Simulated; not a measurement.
## Li_i (8-fold void) in Li9S3N (Pm-3m), charge −1

Wanted: the geometry of Li_i (8-fold void) at charge −1 in Li9S3N (Pm-3m), and the states that it brings. We take a cell of 104 host atoms with 1 Li put in.

Main program and level: unnamed code; plane-wave PAW DFT, PBEsol; relaxation and single points of a defect supercell at fixed charge in a uniform background.

### Step 1. The starting structure

The cell holds 105 atoms: 73 Li, 24 S and 8 N. Its edges and angles: a = 10.909 Å, b = 10.909 Å, c = 10.909 Å, α = 90.0°, β = 90.0°, γ = 90.0°. It derives from Li9S3N (space group Pm-3m). Nearest the centre at fractional (0.000, 0.000, 0.250): Li105 at 0.00 Å, Li9 at 2.28 Å, Li53 at 2.28 Å, Li34 at 2.28 Å, Li81 at 2.28 Å, Li57 at 2.28 Å, Li30 at 2.28 Å, Li2 at 2.28 Å. The cell carries charge −1.

Screening for the image-charge correction: ε∞ = 4.54, ε0 = 11.18, from a response run on this crystal (DFPT, PBEsol) at that run's own cell.

The cell's shortest repeat is 10.9 Å.

Spin is on, and the cell's moment is fixed at 2 μB.

### Step 2. Relaxation, PBEsol

Each atom starts 0.05 Å or so off its site in a random direction: a symmetric start keeps its symmetry, and would miss off-centre moves and Jahn–Teller distortions. Forces are taken at one point at (¼, ¼, ¼). The cell holds 1 electron more than the neutral one, with a uniform background that keeps it neutral on the whole. The moment is locked at 2 μB to get this spin state; other moments, where tried, are runs of their own.

qm1_M2.relax/input.yaml reads:

```yaml
crystal:
  lattice:
    - [5.45472802, 0.0, 0.0]
    - [0.0, 5.45472802, 0.0]
    - [0.0, 0.0, 5.45472802]
  atoms:
    - { symbol: Li, position: [0.78303726, 0.21696274, 0.78303726] }
    - { symbol: Li, position: [0.21696274, 0.21696274, 0.21696274] }
    - { symbol: Li, position: [0.78303726, 0.78303726, 0.78303726] }
    - { symbol: Li, position: [0.21696274, 0.78303726, 0.21696274] }
    - { symbol: Li, position: [0.78303726, 0.21696274, 0.21696274] }
    - { symbol: Li, position: [0.78303726, 0.78303726, 0.21696274] }
    - { symbol: Li, position: [0.5, 0.5, 0.5] }
    - { symbol: Li, position: [0.21696274, 0.78303726, 0.78303726] }
    - { symbol: Li, position: [0.21696274, 0.21696274, 0.78303726] }
    - { symbol: S, position: [0.5, 0.5, 0.0] }
    - { symbol: S, position: [0.0, 0.5, 0.5] }
    - { symbol: S, position: [0.5, 0.0, 0.5] }
    - { symbol: "N", position: [0.0, 0.0, 0.0] }
  supercell: [2, 2, 2]
  defects: [{ interstitial: { symbol: Li, position: [0.0, 0.0, 0.25] } }]
total_charge: -1
basis:
  ecutwfc: 420
  xc_grid: 2
hamiltonian:
  xc: pbesol
kpoints:
  mp_grid: { grid: [1, 1, 1], shift: [0.25, 0.25, 0.25] }
magnetization:
  spin_polarized: true
  initial_magnetization: 2
  spin_locking: { lock_magnetization: hard }
scf:
  occupations: { method: fixed }
  max_iter: 60
output:
  forces: true
  charged_corrections: { epsilon: 4.54, static_epsilon: 11.18 }
relax:
  f_tol: 0.02
  max_steps: 80
  random_displacement: { amplitude: 0.05, seed: 3868 }
checkpoint:
  write: "../qm1_M2.relax.run"
  compress: false
  write_wavefunctions: true
  write_every: 100000
```

Command:

```console
$ dft run input.yaml --threads 4 --pin off --max-ram 7536MiB --backend cpu --events-out ev --progress --plain --runs-dir out
```

Numbers of over 12 decimals in the logs are rounded to 6 here.

The log of the run:

```text
[... repeated set-up lines and file paths are left out, and long positions are rounded to six places ...]
Engine: dft, aarch64-unknown-linux-gnu
Pseudopotentials: kind: paw
Pseudopotential: Li, paw, valence charge 3, recommended cutoff 420 eV (normal), Li.paw
Pseudopotential: S, paw, valence charge 6, recommended cutoff 420 eV (normal), S.paw
Pseudopotential: N, paw, valence charge 5, recommended cutoff 420 eV (normal), N.paw
Functional definition: PBEsol
  exchange = pbesol_x
  correlation = pbesol_c
Crystal: 105 atoms, lattice volume = 1298.402 Å³
Basis set: ecut = 420 eV, 25413 PW (Γ), exchange–correlation on 150×150×150 points (8 copies of the dense FFT grid, shifted against one another)
Bands: 308, of which v1, the nominal top of the filled ones, is band 202 counted from 1 (201 counted from 0)
Symmetry: 1 space group operations
k-points: 1
Non-local potential: Li, projectors of the file, l = 0: 3, l = 1: 2, l = 2: 1
Non-local potential: S, projectors of the file, l = 0: 2, l = 1: 2, l = 2: 2
Non-local potential: N, projectors of the file, l = 0: 2, l = 1: 2, l = 2: 1
PAW form: soft (Blöchl's): semilocal exchange-correlation on the pseudo side does not see the compensation charge
PAW frozen core: S, regenerated for the run's functional, and the local potential with it (the file was generated under x = pbe(κ = 0.804, μ = 0.219515), c = pbe(β = 0.066725))
PAW frozen core: N, regenerated for the run's functional, and the local potential with it (the file was generated under x = pbe(κ = 0.804, μ = 0.219515), c = pbe(β = 0.066725))
PAW one-centre angular grid: Li, 110 points (default); XC on 64 Gauss nodes
PAW one-centre angular grid: S, 110 points (default); XC on 64 Gauss nodes
PAW one-centre angular grid: N, 110 points (default); XC on 64 Gauss nodes
Initial density: superposition of atomic densities (chi_scale 0.1, normalization cell, long waves kept (reshape's long-wave potential 0.11 eV rms))
Starting moments: Σ|m| = 2 μB on 105 of 105 sites
Initial wavefunctions: pseudopotential atomic-orbital guess
Functional: x = pbesol(κ = 0.804, μ = 0.123457), c = pbesol(β = 0.046)
SCF iter   1: F=—  HF=-39199.953903 eV  |F-HF|=—  |Δ(HF+E_count)|=         —  Δρ=2.06e-2 (↑1.86e-2 ↓2.06e-2)  dr2=4.89e1  dr2_m=5.89e-2  M=2.000 μB ∫|m|=2.001 μB  β_m=0.30  ethr=3.10e-3  ⟨swp⟩=6.0  Hψ=1864  notcnv=0  defer=206
preconditioner: auto → Resta (q_TF=auto, 2.246 Å⁻¹)  ε∞=3.3  [insulator: Δε(μ)=0.112 eV  Ē_g=10.895 eV  n_scr=250 (ndim 8)  ℏωp=16.4 eV  f_vac=0.000  ε∞_Penn≈3.3]
spin=Collinear: Resta preconditioning applied to the charge; magnetization (m = ρ↑ − ρ↓) channel mixes plain (no charge-response kernel on spin).
SCF iter   2: F=—  HF=-39190.060088 eV  |F-HF|=—  |Δ(HF+E_count)|=    9.89e0  Δρ=1.26e-2 (↑1.09e-2 ↓1.26e-2)  dr2=1.42e1  dr2_m=2.88e-2  M=2.000 μB ∫|m|=2.004 μB  β_m=0.43  ethr=3.10e-3  ⟨swp⟩=2.0  Hψ=899  notcnv=0  defer=203
SCF iter   3: F=—  HF=-39186.344368 eV  |F-HF|=—  |Δ(HF+E_count)|=    3.72e0  Δρ=6.17e-3 (↑5.57e-3 ↓6.17e-3)  dr2=2.73e0  dr2_m=5.56e-3  M=2.000 μB ∫|m|=2.056 μB  β_m=0.60  ethr=3.10e-3  ⟨swp⟩=2.5  Hψ=616  notcnv=0  defer=206
SCF iter   4: F=—  HF=-39185.562095 eV  |F-HF|=—  |Δ(HF+E_count)|=   7.82e-1  Δρ=1.21e-3 (↑1.21e-3 ↓1.16e-3)  dr2=8.67e-2  dr2_m=4.34e-4  M=2.000 μB ∫|m|=2.205 μB  β_m=0.68  ethr=6.75e-4  ⟨swp⟩=2.0  Hψ=687  notcnv=0  defer=206
SCF iter   5: F=—  HF=-39185.568686 eV  |F-HF|=—  |Δ(HF+E_count)|=   6.59e-3  Δρ=6.74e-4 (↑6.42e-4 ↓6.74e-4)  dr2=2.44e-2  dr2_m=9.78e-5  M=2.000 μB ∫|m|=2.252 μB  β_m=0.64  ethr=2.15e-5  ⟨swp⟩=3.0  Hψ=631  notcnv=0  defer=208
SCF iter   6: F=—  HF=-39185.567053 eV  |F-HF|=—  |Δ(HF+E_count)|=   1.63e-3  Δρ=2.84e-4 (↑2.60e-4 ↓2.84e-4)  dr2=3.47e-3  dr2_m=3.76e-5  M=2.000 μB ∫|m|=2.265 μB  β_m=0.68  ethr=6.05e-6  ⟨swp⟩=2.5  Hψ=629  notcnv=0  defer=208
SCF iter   7: F=—  HF=-39185.566676 eV  |F-HF|=—  |Δ(HF+E_count)|=   3.78e-4  Δρ=6.13e-5 (↑6.13e-5 ↓5.32e-5)  dr2=1.93e-4  dr2_m=4.76e-6  M=2.000 μB ∫|m|=2.278 μB  β_m=0.83  ethr=8.58e-7  ⟨swp⟩=2.0  Hψ=825  notcnv=0  defer=208
SCF iter   8: F=—  HF=-39185.566747 eV  |F-HF|=—  |Δ(HF+E_count)|=   7.08e-5  Δρ=2.40e-5 (↑1.94e-5 ↓2.40e-5)  dr2=3.54e-5  dr2_m=4.57e-7  M=2.000 μB ∫|m|=2.283 μB  β_m=0.74  ethr=4.78e-8  ⟨swp⟩=2.0  Hψ=624  notcnv=0  defer=208
SCF iter   9: F=—  HF=-39185.566744 eV  |F-HF|=—  |Δ(HF+E_count)|=   2.37e-6  Δρ=1.15e-5 (↑8.16e-6 ↓1.15e-5)  dr2=6.65e-6  dr2_m=1.04e-7  M=2.000 μB ∫|m|=2.285 μB  β_m=0.68  ethr=2.48e-9  ⟨swp⟩=4.0  Hψ=1261  notcnv=0
SCF iter  10: F=-39185.566743 eV  HF=-39185.566744 eV  |F-HF|=1.23e-7  |Δ(HF+E_count)|=   8.71e-7  Δρ=3.23e-6 (↑2.94e-6 ↓3.23e-6)  dr2=3.94e-7  dr2_m=3.97e-8  M=2.000 μB ∫|m|=2.285 μB  ethr=1.65e-9  ⟨swp⟩=3.0  Hψ=1233  notcnv=0
SCF 1 converged in 10 iterations: F = -39185.566743 eV  dr2 = 3.94e-7
  greatest PAW one-centre occupation: 1.000 electrons in one spin orbital (limit 2), on the Li atom at site 29 (counted from 0), in its partial waves of l = 0
relax step   1: F+E_penalty+E_count = -39185.56674340 eV  Δ(F+E_penalty+E_count) = +0.000e0 eV  max|allowed force component| = 1.069e0 eV/Å  Δτ_max = 0.0000 Å  (10 SCF iters, dr2 threshold 1.00e-5 eV, accepted)
[... the SCF cycles and remarks between the steps are left out from here to the last step ...]
relax step   2: F+E_penalty+E_count = -39186.69035276 eV  Δ(F+E_penalty+E_count) = -1.124e0 eV  max|allowed force component| = 3.452e-1 eV/Å  Δτ_max = 0.1548 Å  (6 SCF iters, dr2 threshold 7.14e-5 eV, accepted)
relax step   3: F+E_penalty+E_count = -39186.84523601 eV  Δ(F+E_penalty+E_count) = -1.549e-1 eV  max|allowed force component| = 1.865e-2 eV/Å  Δτ_max = 0.0812 Å  (7 SCF iters, dr2 threshold 7.45e-6 eV, accepted)
iter 1 solved again at ethr=3.05e-10 eV; its pass at ethr=3.10e-3 eV (dr2=1.23e-6 eV) is discarded
SCF iter   1: F=—  HF=-39186.845237 eV  |F-HF|=—  |Δ(HF+E_count)|=         —  Δρ=4.74e-6 (↑4.62e-6 ↓4.74e-6)  dr2=1.24e-6  dr2_m=4.55e-9  M=2.000 μB ∫|m|=2.293 μB  β_m=0.30  ethr=3.05e-10  ⟨swp⟩=1.0  Hψ=1396  notcnv=0  defer=201
SCF iter   2: F=—  HF=-39186.845237 eV  |F-HF|=—  |Δ(HF+E_count)|=   1.14e-7  Δρ=2.16e-6 (↑1.92e-6 ↓2.16e-6)  dr2=1.85e-7  dr2_m=2.71e-9  M=2.000 μB ∫|m|=2.293 μB  β_m=0.36  ethr=3.05e-10  ⟨swp⟩=2.0  Hψ=623  notcnv=0  defer=201
iter 3 did not close the SCF: its close was put off for a magnetic moment that had not settled (scf_convergence_deferred on its scf_iter line)
SCF iter   3: F=-39186.845237 eV  HF=-39186.845237 eV  |F-HF|=4.08e-8  |Δ(HF+E_count)|=   5.91e-8  Δρ=1.34e-6 (↑1.18e-6 ↓1.34e-6)  dr2=7.41e-8  dr2_m=1.20e-9  M=2.000 μB ∫|m|=2.293 μB  β_m=0.68  ethr=2.48e-11  ⟨swp⟩=3.0  Hψ=1078  notcnv=0
SCF iter   4: F=-39186.845237 eV  HF=-39186.845237 eV  |F-HF|=3.64e-10  |Δ(HF+E_count)|=   4.92e-8  Δρ=1.47e-7 (↑1.33e-7 ↓1.47e-7)  dr2=1.16e-9  dr2_m=1.62e-11  M=2.000 μB ∫|m|=2.293 μB  ethr=1.83e-11  ⟨swp⟩=1.0  Hψ=1441  notcnv=0
SCF 4 converged in 4 iterations: F = -39186.845237 eV  dr2 = 1.16e-9
relax step   4: F+E_penalty+E_count = -39186.84523671 eV  Δ(F+E_penalty+E_count) = -7.011e-7 eV  max|allowed force component| = 1.859e-2 eV/Å  Δτ_max = 0.0000 Å  (4 SCF iters, accepted)
NSCF: frozen V_eff on 1 k-points
the band table was solved once a step of the walk had ended and its energy, with any forces and stress, was formed, with the checks that follow a solve (2955 applications of the Hamiltonian). They found nothing against the state; [...]
SCF converged after 4 iterations
Magnetization: 2.0000 μB (203.0000 up, 201.0000 down)
Absolute magnetization: 2.2926 μB (∫|ρ↑−ρ↓|, with the PAW one-centre terms)
Spin contamination: 0.0058 ħ² per cell (⟨S²⟩ above its minimum at these occupations)
Per-site moments (μB) at R_I (Å): [(0.0040368, 0.839576), (0.00399259, 0.838013), (0.00342419, 0.841649), [... 102 left out ...]
Free energy (F): -39186.845237 eV
Harris-Foulkes:  -39186.845237 eV  (|F-HF|=3.64e-10)
Internal energy: -39186.845237 eV  (E = F + TS)
E sigma→0 (E₀):  -39186.845237 eV
Fermi energy:    6.503073 (↑ 6.503073, ↓ 3.627071) eV
--- Per-component energies (eV) ---
  E_band       = -6008.383970
  E_kinetic    = 5290.723930
  E_local      = -12779.653160  (includes V_loc(G=0)·N_el)
  E_nonlocal   = -1366.407603
  E_hartree    = 3883.079931
  E_xc         = -3621.209477
  E_vxc        = -3794.735963  (∫ρ·V_xc dr)
  E_paw        = -16430.721516  (= ΣΔE_a)
  E_vpaw       = -1124.473479  (= ΣTr[D̂ρ^β])
  E_aug_tail   = 0.002045  (compensation charges beyond the density's cutoff)
  E_ewald      = -14164.370960
  E_core_change = 1.711574  (= ΣΔE_core)
  E_smearing   = -0.000000  (= −TS)
  E_closure    = -0.000000  (closes the sum)
  E_deformation_potential = -14.169764  (in the stress; not in F)
  Σ components = -39186.845237   (vs F -39186.845237, Δ=0.00e0)
--- Forces (eV/Å), atoms counted from 1 ---
  atom   1  Li    -0.00403987     0.00655637     0.00588652
  atom   2  Li    -0.00519083    -0.01221058    -0.00010813
  [... 6 atoms left out ...]
  atom   9  Li    -0.01366540    -0.01062358     0.00674638
  [... 20 atoms left out ...]
  atom  30  Li    -0.00449981     0.00557620    -0.01027808
  [... 3 atoms left out ...]
  atom  34  Li    -0.01859438     0.01465704     0.01466733
  [... 2 atoms left out ...]
  atom  37  S     -0.00213887    -0.01349200    -0.00289375
  [... 15 atoms left out ...]
  atom  53  Li     0.01088668    -0.01207458     0.01251735
  [... 3 atoms left out ...]
  atom  57  Li     0.01180157    -0.00625634    -0.01315527
  [... 23 atoms left out ...]
  atom  81  Li     0.00446876     0.00948484     0.01223712
  [... 2 atoms left out ...]
  atom  84  Li     0.01451106     0.01189334    -0.00160816
  [... 20 atoms left out ...]
  atom 105  Li     0.00414525     0.00196860    -0.00631572
  max |Σ_I F_I| component: 1.09e-6 eV/Å
--- Charged-cell corrections in eV (Makov–Payne, q = -1.000 e, ε = 11.180) ---
  F (periodic)     = -39186.845237  (uncorrected; the corrections below are reported, never added to it)
  E_corr1          = +0.167487  (monopole, q²α_M/2εL)
  F Makov-Payne    = -39186.677749  (F + E_corr1; no measured alignment; for a localised charge, not one spread in a band: unchecked)
  no potential alignment in this run, which stands beside a crystal: run the host's input off dft write-host-input, and read the two finished runs by dft place-levels (neither reads a slab, a wire or a sheet, whose cell leaves a vacuum)
--- Band table (eV) ---
  k-point 0 ↑: bands = ["-41.6113", "-41.6104", "-41.6067", "-41.6066", [... 300 left out ...] "11.7818", "11.8163", "11.8426", "11.8441"]
  k-point 0 ↓: bands = ["-41.6115", "-41.6106", "-41.6070", "-41.6068", [... 300 left out ...] "11.8712", "11.8949", "11.9039", "11.9412"]
--- Relaxed structure (4 steps of the walk, 4 accepted, 0 SCFs on fresh bases) ---
  F+E_penalty+E_count = -39186.84523671 eV   max|allowed force component| = 1.859e-2 eV/Å
  atoms:
    - { symbol: Li, position: [0.392037, 0.107806, 0.391636] }
    - { symbol: Li, position: [0.113525, 0.114697, 0.095553] }
    [... 6 atoms left out ...]
    - { symbol: Li, position: [0.113695, 0.113661, 0.404188] }
    [... 20 atoms left out ...]
    - { symbol: Li, position: [0.114065, 0.886700, 0.095028] }
    [... 3 atoms left out ...]
    - { symbol: Li, position: [0.114032, 0.885532, 0.404346] }
    [... 2 atoms left out ...]
    - { symbol: S, position: [-9.07383250065632e-5, 0.759051, 0.249522] }
    [... 15 atoms left out ...]
    - { symbol: Li, position: [0.885362, 0.113493, 0.404565] }
    [... 3 atoms left out ...]
    - { symbol: Li, position: [0.885629, 0.113682, 0.095363] }
    [... 23 atoms left out ...]
    - { symbol: Li, position: [0.885627, 0.884933, 0.403924] }
    [... 2 atoms left out ...]
    - { symbol: Li, position: [0.886203, 0.885943, 0.095148] }
    [... 20 atoms left out ...]
    - { symbol: Li, position: [-0.000392, -0.000291, 0.250639] }
```

It took 3.1 min on 4 threads of Arm Neoverse V1, shared host; peak memory 4.1 GiB; 12 min of CPU time.

Step by step:

| step | energy less that of the first step (eV) | largest force component (eV/Å) |
| --- | --- | --- |
| 1 | 0.0000 | 1.0688 |
| 2 | -1.1236 | 0.3452 |
| 3 | -1.2785 | 0.0187 |
| 4 | -1.2785 | 0.0186 |

The atoms that moved most (Å, from the sites as typed, ahead of the random displacement, the mean shift of all atoms taken out):

| atom | dx | dy | dz | length |
| --- | --- | --- | --- | --- |
| Li53 | -0.065 | 0.057 | 0.144 | 0.168 |
| Li34 | 0.063 | -0.063 | 0.142 | 0.167 |
| Li30 | 0.063 | -0.051 | -0.145 | 0.166 |
| Li2 | 0.057 | 0.070 | -0.139 | 0.166 |
| Li81 | -0.062 | -0.070 | 0.137 | 0.166 |
| Li57 | -0.062 | 0.059 | -0.141 | 0.165 |
| Li84 | -0.056 | -0.059 | -0.144 | 0.165 |
| Li9 | 0.059 | 0.059 | 0.140 | 0.163 |

The largest force component ends at 0.0186 eV/Å, within the tolerance of 0.02 eV/Å. The energy fell by 1.28 eV, counted from the randomly displaced start.

Neighbours of Li105 at the end:

| atom | distance (Å) |
| --- | --- |
| Li9 | 2.429 |
| Li81 | 2.431 |
| Li53 | 2.432 |
| Li34 | 2.433 |
| Li84 | 2.439 |
| Li30 | 2.442 |
| Li57 | 2.442 |
| Li2 | 2.446 |

(Part 1 of 2 ends here.)

[Logs are printed without paths, hosts, clocks, repeated set-up lines and the standing remarks that a program may print on its own settings, such as how far it seeks lower states.]

[Hosts, paths, dates, database ids (printed as entryN), source tags and the programs' standing remarks are cut or masked in the printed files.]

[A defect's name tells the site on which it was built; relaxed atoms can leave that site.]

[For some hosts the program warned that the k-mesh of the response run may be too coarse for force constants and the static dielectric constant; such warnings are not shown here.]
